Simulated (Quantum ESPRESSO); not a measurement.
**AlN: band edges against volume**

How do the gap and the masses of AlN follow its volume? The cell was relaxed beforehand at this level; its volume lies 3.7 % under that of the starting entry.

Method: DFT LDA, scalar-relativistic, plane waves, GBRV ultrasoft pseudopotentials, in Quantum ESPRESSO 7.5.

**1. The starting structure**

Symmetry: P6_3/mmc, No. 194, hexagonal system. Conventional cell: a = 3.280 Å, b = 3.280 Å, c = 4.112 Å, α = 90.00°, β = 90.00°, γ = 120.00°. Al has 5 N at 1.89 to 2.06 Å nearest. Nearest to N lie 5 Al at 1.89 to 2.06 Å. Farther neighbours and most contacts between anions are not listed.

**2. Ground state**

The ground state of the cell from which the strained cells are made.

Contents of scf.in:

```
 &control
    calculation='scf',
    prefix='x',
    outdir='./tmp',
    pseudo_dir='./pseudo',
    tprnfor=.true.,
    tstress=.true.,
 /
 &system
    ibrav=0,
    nat=4,
    ntyp=2,
    ecutwfc=45.0,
    ecutrho=270.0,
    occupations='fixed',
    nbnd=10,
 /
 &electrons
    conv_thr=1.0d-12,
    mixing_beta=0.7,
    electron_maxstep=100,
 /
ATOMIC_SPECIES
 Al     26.9815  Al.upf
 N      14.0070  N.upf
CELL_PARAMETERS angstrom
     3.280043132    0.000000000    0.000000000
    -1.640021566    2.840600678    0.000000000
     0.000000000    0.000000000    4.111649598
ATOMIC_POSITIONS crystal
 Al     0.333333333   0.666666667   0.750000000
 Al     0.666666667   0.333333333   0.250000000
 N      0.333333333   0.666666667   0.250000000
 N      0.666666667   0.333333333   0.750000000
K_POINTS automatic
 6 6 4 0 0 0
```

The run is started by

```sh
$ OMP_NUM_THREADS=1 mpirun -n 4 pw.x -nk 4 -in scf.in > scf.out
```

The log of the run:

```text
Program PWSCF v.7.5

     This program is part of the open-source Quantum ESPRESSO suite
     for quantum simulation of materials; please cite
         "P. Giannozzi et al., J. Phys.:Condens. Matter 21 395502 (2009);
         "P. Giannozzi et al., J. Phys.:Condens. Matter 29 465901 (2017);
         "P. Giannozzi et al., J. Chem. Phys. 152 154105 (2020);
     in publications or presentations arising from this work. More details at

     Message from routine setup:
[...]
Total force =     0.000000     Total SCF correction =     0.000000

     Computing stress (Cartesian axis) and pressure

          total   stress  (Ry/bohr**3)                   (kbar)     P=        0.24
   0.00000142  -0.00000000   0.00000000            0.21       -0.00        0.00
   0.00000000   0.00000142   0.00000000            0.00        0.21        0.00
   0.00000000   0.00000000   0.00000196            0.00        0.00        0.29

     Writing all to output data dir ./tmp/x.save/ :
     XML data file, charge density, pseudopotentials, collected wavefunctions

   JOB DONE.
[key lines of the parts left out:]
!    total energy              =     -54.01857324 Ry
convergence has been achieved in  19 iterations
```

Run time: 3.7 s. Hardware: 4 MPI ranks of Arm Neoverse V1, shared host; peak memory 0.08 GiB.

A gap read on the k-mesh alone can miss the band edges.

Numbers from this step:

| Quantity | Value |
| --- | --- |
| free energy | -734.9601 eV |
| energy per atom | -183.7400 eV |
| volume per atom | 9.577 Å³ |
| pressure | 0.02367 GPa |
| gap on the ground-state mesh | 3.585 eV |

At this level the gap is 3.59 eV on the k-mesh of the self-consistent run, which can miss the band edges.

**3. Cell, V/V0 = 1**

Only what the input leaves free is relaxed, among it some of the cell's degrees of freedom.

The unstrained member of the series.

relax.in, as its differences from scf.in of step 2:

```diff
@@ -1,3 +1,3 @@
  &control
-    calculation='scf',
+    calculation='vc-relax',
     prefix='x',
@@ -7,2 +7,5 @@
     tstress=.true.,
+    forc_conv_thr=1.5d-04,
+    etot_conv_thr=1.0d-06,
+    nstep=40,
  /
@@ -14,9 +17,16 @@
     ecutrho=270.0,
-    occupations='fixed',
-    nbnd=10,
+    occupations='smearing',
+    smearing='gaussian',
+    degauss=0.001,
  /
  &electrons
-    conv_thr=1.0d-12,
+    conv_thr=1.0d-10,
     mixing_beta=0.7,
     electron_maxstep=100,
+ /
+ &ions
+ /
+ &cell
+    press_conv_thr=0.1,
+    cell_dofree='shape',
  /
```

The run is started by

```sh
$ OMP_NUM_THREADS=1 mpirun -n 4 pw.x -nk 4 -in relax.in > relax.out
```

The log of the run:

```text
[banner, memory and clock lines left out]
Program PWSCF v.7.5

     Message from routine setup:
     using ibrav=0 with symmetry is DISCOURAGED, use correct ibrav instead

     G-vector sticks info

     bravais-lattice index     =            0
     lattice parameter (alat)  =       6.1984  a.u.
     unit-cell volume          =     258.5249 (a.u.)^3
     number of atoms/cell      =            4
     number of atomic types    =            2
[...]
Total force =     0.000000     Total SCF correction =     0.000000

     Computing stress (Cartesian axis) and pressure

          total   stress  (Ry/bohr**3)                   (kbar)     P=        0.23
   0.00000141   0.00000000   0.00000000            0.21        0.00        0.00
   0.00000000   0.00000141   0.00000000            0.00        0.21        0.00
   0.00000000  -0.00000000   0.00000195            0.00       -0.00        0.29

     XML data file, charge density, pseudopotentials, collected wavefunctions
[key lines of the parts left out:]
!    total energy              =     -54.01857324 Ry
the Fermi energy is    12.6221 ev
convergence has been achieved in  11 iterations
```

Wall time 6.1 s (4 MPI ranks); peak memory 0.09 GiB; 24 s of CPU time.

Little changed from the start: no atom moved by 0.005 Å and no cell edge by 0.1 %.

The pressure is 0.02 GPa.

**4. Band edges, V/V0 = 1**

Central differences along 13 directions give the curvature at each extremum. Two step lengths are used, which the caption names.

Contents of bands.in:

```
 &control
  verbosity = 'high'
    calculation='bands',
    prefix='x',
    outdir='./tmp',
    pseudo_dir='./pseudo',
 /
 &system
  nbnd = 18
    ibrav=0,
    nat=4,
    ntyp=2,
    ecutwfc=45.0,
    ecutrho=270.0,
    occupations='smearing',
    smearing='gaussian',
    degauss=0.001,
 /
 &electrons
  diago_full_acc = .true.
  diago_thr_init = 1.0d-9
    conv_thr=1.0d-10,
    mixing_beta=0.7,
    electron_maxstep=100,
 /
  ATOMIC_SPECIES
 Al     26.9815  Al.upf
 N      14.0070  N.upf
CELL_PARAMETERS angstrom
     3.280043132    0.000000000    0.000000000
    -1.640021566    2.840600678    0.000000000
     0.000000000    0.000000000    4.111649598
ATOMIC_POSITIONS crystal
 Al     0.333333333   0.666666667   0.750000000
 Al     0.666666667   0.333333333   0.250000000
 N      0.333333333   0.666666667   0.250000000
 N      0.666666667   0.333333333   0.750000000
K_POINTS crystal
 159
   0.000000000  0.000000000  0.000000000 1
   0.004176281 -0.002088140  0.000000000 1
   0.000000000  0.003616765  0.000000000 1
   0.000000000  0.000000000  0.005235115 1
   0.002953076  0.001080901  0.000000000 1
   0.002953076 -0.004033977  0.000000000 1
   0.002953076 -0.001476538  0.003701785 1
   0.002953076 -0.001476538 -0.003701785 1
      [... 151 more points cut here ...]
```

The run is started by

```sh
$ OMP_NUM_THREADS=1 mpirun -n 4 pw.x -nk 4 -in bands.in > bands.out
```

The log of the run:

```text
[banner, memory and clock lines left out]
Program PWSCF v.7.5

     Atomic positions and unit cell read from directory:
     ./tmp/x.save/

     Message from routine setup:
     using ibrav=0 with symmetry is DISCOURAGED, use correct ibrav instead

     G-vector sticks info

     bravais-lattice index     =            0
     lattice parameter (alat)  =       6.1984  a.u.
     unit-cell volume          =     258.5249 (a.u.)^3
     number of atoms/cell      =            4
     number of atomic types    =            2
     number of electrons       =        16.00
[...]
-7.8389  -3.7960   1.9750   5.7320   5.7324   7.5006   7.5013   9.0917
[...]
21.1439  22.0644

          k = 0.0000 0.0042 0.0000 (  1325 PWs)   bands (ev):

[...]
21.1439  22.0644

          k = 0.0000 0.0000 0.0042 (  1325 PWs)   bands (ev):

[...]
21.1439  22.0633

     [... levels at further points cut ...]
          k = 0.0090-0.0090-0.0090 (  1338 PWs)   bands (ev):

    -7.8367  -3.7984   1.9793   5.7275   5.7307   7.4949   7.5016   9.0858
    12.6875  13.5852  17.2836  17.2939  20.3938  20.4019  21.0394  21.0407
    21.1355  22.0744

     XML data file, pseudopotentials, collected wavefunctions
```

Wall time 9 s (4 MPI ranks); peak memory 0.09 GiB.

Principal masses from central differences at 0.008 and 0.03 1/Å; none where several bands meet, where no mass tensor could be fitted or where the gap at the point is too small for a parabola; 0.04 and 0.08 1/Å away from Γ, extrapolated to zero step, since the plane-wave count jumps with k. Band extrema:

| band | point | k1 | k2 | k3 | valleys in the zone | degeneracy | E - E_VBM (eV) | direct gap there (eV) | m1 (m_e) | m2 (m_e) | m3 (m_e) | DOS mass of one valley (m_e) | conductivity mass (m_e) | non-parabolicity (1/eV) |
| --- | --- | --- | --- | --- | --- | --- | --- | --- | --- | --- | --- | --- | --- | --- |
| conduction | Γ | 0 | 0 | 0 | 1 | 1 | 3.585 | 3.585 | 0.322 | 0.322 | 0.369 | 0.337 | 0.336 | - |
| conduction | M | 0 | 0.5 | 0 | 3 | 1 | 3.809 | 5.226 | 0.291 | 0.724 | 0.89 | 0.572 | 0.505 | - |
| valence | Γ | 0 | 0 | 0 | 1 | 1 | 0 | 3.585 | 0.306 | 0.909 | 0.909 | 0.632 | 0.549 | - |

The gap is 3.585 eV.

**5. Cell, V/V0 = 0.98**

The volume is imposed; shape and ions relax where symmetry leaves them free.

The cell differs from the one that the last finished run ended in (a 3.280 → 3.258 Å, b 3.280 → 3.258 Å, c 4.112 → 4.084 Å).

Edit relax.in of step 3 so:

```diff
@@ -36,5 +36,5 @@
 CELL_PARAMETERS angstrom
-     3.280043132    0.000000000    0.000000000
-    -1.640021566    2.840600678    0.000000000
-     0.000000000    0.000000000    4.111649598
+     3.258028757    0.000000000    0.000000000
+    -1.629014378    2.821535670    0.000000000
+     0.000000000    0.000000000    4.084053803
 ATOMIC_POSITIONS crystal
```

The run is started by

```sh
$ OMP_NUM_THREADS=1 mpirun -n 4 pw.x -nk 4 -in relax.in > relax.out
```

The log of the run:

```text
[banner, memory and clock lines left out]
Program PWSCF v.7.5

     Message from routine setup:
     using ibrav=0 with symmetry is DISCOURAGED, use correct ibrav instead

     G-vector sticks info

     bravais-lattice index     =            0
     lattice parameter (alat)  =       6.1568  a.u.
     unit-cell volume          =     253.3544 (a.u.)^3
     number of atoms/cell      =            4
     number of atomic types    =            2
[...]
atom    4 type  2   force =     0.00000000    0.00000000   -0.00000000

     Total force =     0.000000     Total SCF correction =     0.000000

     Computing stress (Cartesian axis) and pressure

          total   stress  (Ry/bohr**3)                   (kbar)     P=       47.15
[...]
-0.00000000   0.00032047  -0.00000000           -0.00       47.14       -0.00
  -0.00000000  -0.00000000   0.00032066           -0.00       -0.00       47.17

     XML data file, charge density, pseudopotentials, collected wavefunctions
[key lines of the parts left out:]
!    total energy              =     -54.01772887 Ry
the Fermi energy is    12.9966 ev
convergence has been achieved in  14 iterations
```

The job ended after 9.8 s (4 MPI ranks; peak memory 0.17 GiB).

Step by step:

| step | energy less that of the first step (eV) | largest force (eV/Å) | volume (Å³) |
| --- | --- | --- | --- |
| 1 | 0.0000 | 0.0000 | 37.54 |
| 2 | -0.0002 | 0.0000 | 37.54 |
| 3 | -0.0002 | 0.0000 | 37.54 |
| 4 | -0.0002 | 0.0000 | 37.54 |
| 5 | -0.0002 | 0.0000 | 37.54 |

| conventional cell, symmetrised | before | after | change |
| --- | --- | --- | --- |
| a (Å) | 3.258 | 3.261 | +0.1 % |
| b (Å) | 3.258 | 3.261 | +0.1 % |
| c (Å) | 4.084 | 4.076 | -0.2 % |
| volume (Å³/atom) | 9.39 | 9.39 | -0.0 % |

The pressure is 4.72 GPa.

The cell shrank by 0.0 % in volume.

**6. Band edges, V/V0 = 0.98**

Contents of bands.in:

```
 &control
  verbosity = 'high'
    calculation='bands',
    prefix='x',
    outdir='./tmp',
    pseudo_dir='./pseudo',
 /
 &system
  nbnd = 18
    ibrav=0,
    nat=4,
    ntyp=2,
    ecutwfc=45.0,
    ecutrho=270.0,
    occupations='smearing',
    smearing='gaussian',
    degauss=0.001,
 /
 &electrons
  diago_full_acc = .true.
  diago_thr_init = 1.0d-9
    conv_thr=1.0d-10,
    mixing_beta=0.7,
    electron_maxstep=100,
 /
  ATOMIC_SPECIES
 Al     26.9815  Al.upf
 N      14.0070  N.upf
CELL_PARAMETERS angstrom
     3.261336314    0.000000000    0.000000000
    -1.630668157    2.824400099    0.000000000
     0.000000000    0.000000000    4.075774134
ATOMIC_POSITIONS crystal
 Al     0.333333333   0.666666667   0.750000000
 Al     0.666666667   0.333333333   0.250000000
 N      0.333333333   0.666666667   0.250000000
 N      0.666666667   0.333333333   0.750000000
K_POINTS crystal
 159
   0.000000000  0.000000000  0.000000000 1
   0.004152462 -0.002076231  0.000000000 1
   0.000000000  0.003596138  0.000000000 1
   0.000000000  0.000000000  0.005189437 1
   0.002936234  0.001074736  0.000000000 1
   0.002936234 -0.004010971  0.000000000 1
   0.002936234 -0.001468117  0.003669486 1
   0.002936234 -0.001468117 -0.003669486 1
      [... 151 more points cut here ...]
```

The run is started by

```sh
$ OMP_NUM_THREADS=1 mpirun -n 4 pw.x -nk 4 -in bands.in > bands.out
```

The log of the run:

```text
[banner, memory and clock lines left out]
Program PWSCF v.7.5

     Atomic positions and unit cell read from directory:
     ./tmp/x.save/
     Atomic positions from file used, from input discarded

     Message from routine setup:
     using ibrav=0 with symmetry is DISCOURAGED, use correct ibrav instead

     G-vector sticks info

     bravais-lattice index     =            0
     lattice parameter (alat)  =       6.1568  a.u.
     unit-cell volume          =     253.3544 (a.u.)^3
     number of atoms/cell      =            4
     number of atomic types    =            2
[...]
-7.7512  -3.5816   2.1087   5.9178   5.9182   7.7236   7.7244   9.3362
[...]
21.5894  22.5277

          k = 0.0000 0.0041-0.0000 (  1301 PWs)   bands (ev):

[...]
21.5894  22.5277

          k =-0.0000-0.0000 0.0041 (  1301 PWs)   bands (ev):

[...]
21.5895  22.5266

     [... levels at further points cut ...]
          k = 0.0090-0.0090-0.0090 (  1304 PWs)   bands (ev):

    -7.7491  -3.5840   2.1130   5.9134   5.9165   7.7181   7.7247   9.3304
    13.0866  13.9944  17.6311  17.6409  20.8184  20.8265  21.3470  21.3484
    21.5803  22.5374

     XML data file, pseudopotentials, collected wavefunctions
```

Wall time 9 s (4 MPI ranks); peak memory 0.17 GiB.

Principal masses from central differences at 0.008 and 0.03 1/Å; none where several bands meet, where no mass tensor could be fitted or where the gap at the point is too small for a parabola; 0.04 and 0.08 1/Å away from Γ, extrapolated to zero step, since the plane-wave count jumps with k. Band extrema:

| band | point | k1 | k2 | k3 | valleys in the zone | degeneracy | E - E_VBM (eV) | direct gap there (eV) | m1 (m_e) | m2 (m_e) | m3 (m_e) | DOS mass of one valley (m_e) | conductivity mass (m_e) | non-parabolicity (1/eV) |
| --- | --- | --- | --- | --- | --- | --- | --- | --- | --- | --- | --- | --- | --- | --- |
| conduction | Γ | 0 | 0 | 0 | 1 | 1 | 3.74 | 3.74 | 0.33 | 0.33 | 0.392 | 0.35 | 0.348 | - |
| conduction | M | 0.5 | 0.5 | 0 | 3 | 1 | 3.868 | 5.277 | 0.296 | 0.729 | 0.889 | 0.577 | 0.51 | - |
| valence | Γ | 0 | 0 | 0 | 1 | 1 | 0 | 3.74 | 0.318 | 0.897 | 0.897 | 0.635 | 0.558 | - |

The gap is 3.740 eV, +155 meV against the first member of the series.

**7. Cell, V/V0 = 1.02**

The cell differs from the one that the last finished run ended in (a 3.261 → 3.302 Å, b 3.261 → 3.302 Å, c 4.076 → 4.139 Å).

Edit relax.in of step 5 so:

```diff
@@ -36,5 +36,5 @@
 CELL_PARAMETERS angstrom
-     3.258028757    0.000000000    0.000000000
-    -1.629014378    2.821535670    0.000000000
-     0.000000000    0.000000000    4.084053803
+     3.301765905    0.000000000    0.000000000
+    -1.650882953    2.859413151    0.000000000
+     0.000000000    0.000000000    4.138879859
 ATOMIC_POSITIONS crystal
```

The run is started by

```sh
$ OMP_NUM_THREADS=1 mpirun -n 4 pw.x -nk 4 -in relax.in > relax.out
```

The log of the run:

```text
[banner, memory and clock lines left out]
Program PWSCF v.7.5

     Message from routine setup:
     using ibrav=0 with symmetry is DISCOURAGED, use correct ibrav instead

     G-vector sticks info

     bravais-lattice index     =            0
     lattice parameter (alat)  =       6.2394  a.u.
     unit-cell volume          =     263.6954 (a.u.)^3
     number of atoms/cell      =            4
     number of atomic types    =            2
[...]
atom    4 type  2   force =     0.00000000    0.00000000   -0.00000000

     Total force =     0.000000     Total SCF correction =     0.000000

     Computing stress (Cartesian axis) and pressure

          total   stress  (Ry/bohr**3)                   (kbar)     P=      -42.03
[...]
-0.00000000  -0.00028567   0.00000000           -0.00      -42.02        0.00
  -0.00000000   0.00000000  -0.00028577           -0.00        0.00      -42.04

     XML data file, charge density, pseudopotentials, collected wavefunctions
[key lines of the parts left out:]
!    total energy              =     -54.01785028 Ry
the Fermi energy is    10.5658 ev
convergence has been achieved in  15 iterations
```

Elapsed: 10 s, on 4 MPI ranks; peak memory 0.18 GiB; 41 s of CPU time.

The steps of the relaxation:

| step | energy less that of the first step (eV) | largest force (eV/Å) | volume (Å³) |
| --- | --- | --- | --- |
| 1 | 0.0000 | 0.0000 | 39.08 |
| 2 | -0.0001 | 0.0000 | 39.08 |
| 3 | -0.0002 | 0.0000 | 39.08 |
| 4 | -0.0002 | 0.0000 | 39.08 |
| 5 | -0.0002 | 0.0000 | 39.08 |

| conventional cell, symmetrised | before | after | change |
| --- | --- | --- | --- |
| a (Å) | 3.302 | 3.298 | -0.1 % |
| b (Å) | 3.302 | 3.298 | -0.1 % |
| c (Å) | 4.139 | 4.149 | +0.2 % |
| volume (Å³/atom) | 9.77 | 9.77 | -0.0 % |

The relaxed structure:

```xyz
4
Lattice="3.2977 0.0000 0.0000 -1.6489 2.8559 0.0000 0.0000 0.0000 4.1491" Properties=species:S:1:pos:R:3 pbc="T T T"
Al    0.0000    1.9039    3.1118
Al    1.6489    0.9520    1.0373
N     0.0000    1.9039    1.0373
N     1.6489    0.9520    3.1118
```

The pressure is -4.20 GPa.

The cell shrank by 0.0 % in volume.

**8. Band edges, V/V0 = 1.02**

Contents of bands.in:

```
 &control
  verbosity = 'high'
    calculation='bands',
    prefix='x',
    outdir='./tmp',
    pseudo_dir='./pseudo',
 /
 &system
  nbnd = 18
    ibrav=0,
    nat=4,
    ntyp=2,
    ecutwfc=45.0,
    ecutrho=270.0,
    occupations='smearing',
    smearing='gaussian',
    degauss=0.001,
 /
 &electrons
  diago_full_acc = .true.
  diago_thr_init = 1.0d-9
    conv_thr=1.0d-10,
    mixing_beta=0.7,
    electron_maxstep=100,
 /
  ATOMIC_SPECIES
 Al     26.9815  Al.upf
 N      14.0070  N.upf
CELL_PARAMETERS angstrom
     3.297707673    0.000000000    0.000000000
    -1.648853837    2.855898619    0.000000000
     0.000000000    0.000000000    4.149072922
ATOMIC_POSITIONS crystal
 Al     0.333333333   0.666666667   0.750000000
 Al     0.666666667   0.333333333   0.250000000
 N      0.333333333   0.666666667   0.250000000
 N      0.666666667   0.333333333   0.750000000
K_POINTS crystal
 159
   0.000000000  0.000000000  0.000000000 1
   0.004198772 -0.002099386  0.000000000 1
   0.000000000  0.003636243  0.000000000 1
   0.000000000  0.000000000  0.005282764 1
   0.002968980  0.001086722  0.000000000 1
   0.002968980 -0.004055702  0.000000000 1
   0.002968980 -0.001484490  0.003735478 1
   0.002968980 -0.001484490 -0.003735478 1
      [... 151 more points cut here ...]
```

The run is started by

```sh
$ OMP_NUM_THREADS=1 mpirun -n 4 pw.x -nk 4 -in bands.in > bands.out
```

The log of the run:

```text
[banner, memory and clock lines left out]
Program PWSCF v.7.5

     Atomic positions and unit cell read from directory:
     ./tmp/x.save/
     Atomic positions from file used, from input discarded

     Message from routine setup:
     using ibrav=0 with symmetry is DISCOURAGED, use correct ibrav instead

     G-vector sticks info

     bravais-lattice index     =            0
     lattice parameter (alat)  =       6.2394  a.u.
     unit-cell volume          =     263.6954 (a.u.)^3
     number of atoms/cell      =            4
     number of atomic types    =            2
[...]
-7.9228  -4.0061   1.8460   5.5551   5.5555   7.2837   7.2844   8.8593
[...]
20.7484  21.6179

          k = 0.0000 0.0042-0.0000 (  1385 PWs)   bands (ev):

[...]
20.7485  21.6179

          k =-0.0000-0.0000 0.0042 (  1385 PWs)   bands (ev):

[...]
20.7501  21.6167

     [... levels at further points cut ...]
          k = 0.0091-0.0091-0.0091 (  1385 PWs)   bands (ev):

    -7.9207  -4.0084   1.8502   5.5506   5.5539   7.2779   7.2847   8.8532
    12.2997  13.1935  16.9527  16.9634  19.9838  19.9920  20.6969  20.7465
    20.7481  21.6282

     XML data file, pseudopotentials, collected wavefunctions
```

Elapsed: 9.1 s, on 4 MPI ranks; peak memory 0.18 GiB; 36 s of CPU time.

Principal masses from central differences at 0.008 and 0.03 1/Å; none where several bands meet, where no mass tensor could be fitted or where the gap at the point is too small for a parabola; 0.04 and 0.08 1/Å away from Γ, extrapolated to zero step, since the plane-wave count jumps with k. Band extrema:

| band | point | k1 | k2 | k3 | valleys in the zone | degeneracy | E - E_VBM (eV) | direct gap there (eV) | m1 (m_e) | m2 (m_e) | m3 (m_e) | DOS mass of one valley (m_e) | conductivity mass (m_e) | non-parabolicity (1/eV) |
| --- | --- | --- | --- | --- | --- | --- | --- | --- | --- | --- | --- | --- | --- | --- |
| conduction | Γ | 0 | 0 | 0 | 1 | 1 | 3.43 | 3.43 | 0.314 | 0.314 | 0.348 | 0.325 | 0.325 | - |
| conduction | M | 0.5 | 0.5 | 0 | 3 | 1 | 3.749 | 5.182 | 0.286 | 0.721 | 0.894 | 0.569 | 0.5 | - |
| valence | Γ | 0 | 0 | 0 | 1 | 1 | 0 | 3.43 | 0.294 | 0.923 | 0.923 | 0.63 | 0.538 | - |

The gap is 3.430 eV, -156 meV against the first member of the series.

(Continued in part 2 of 3.)

[Launcher and loader lines and one remark on files are left out of these logs.]

[Logs are printed without paths, hosts, clocks, repeated set-up lines and the standing remarks that a program may print on its own settings, such as how far it seeks lower states.]

[Hosts, paths, dates, database ids (printed as entryN), source tags and the programs' standing remarks are cut or masked in the printed files.]
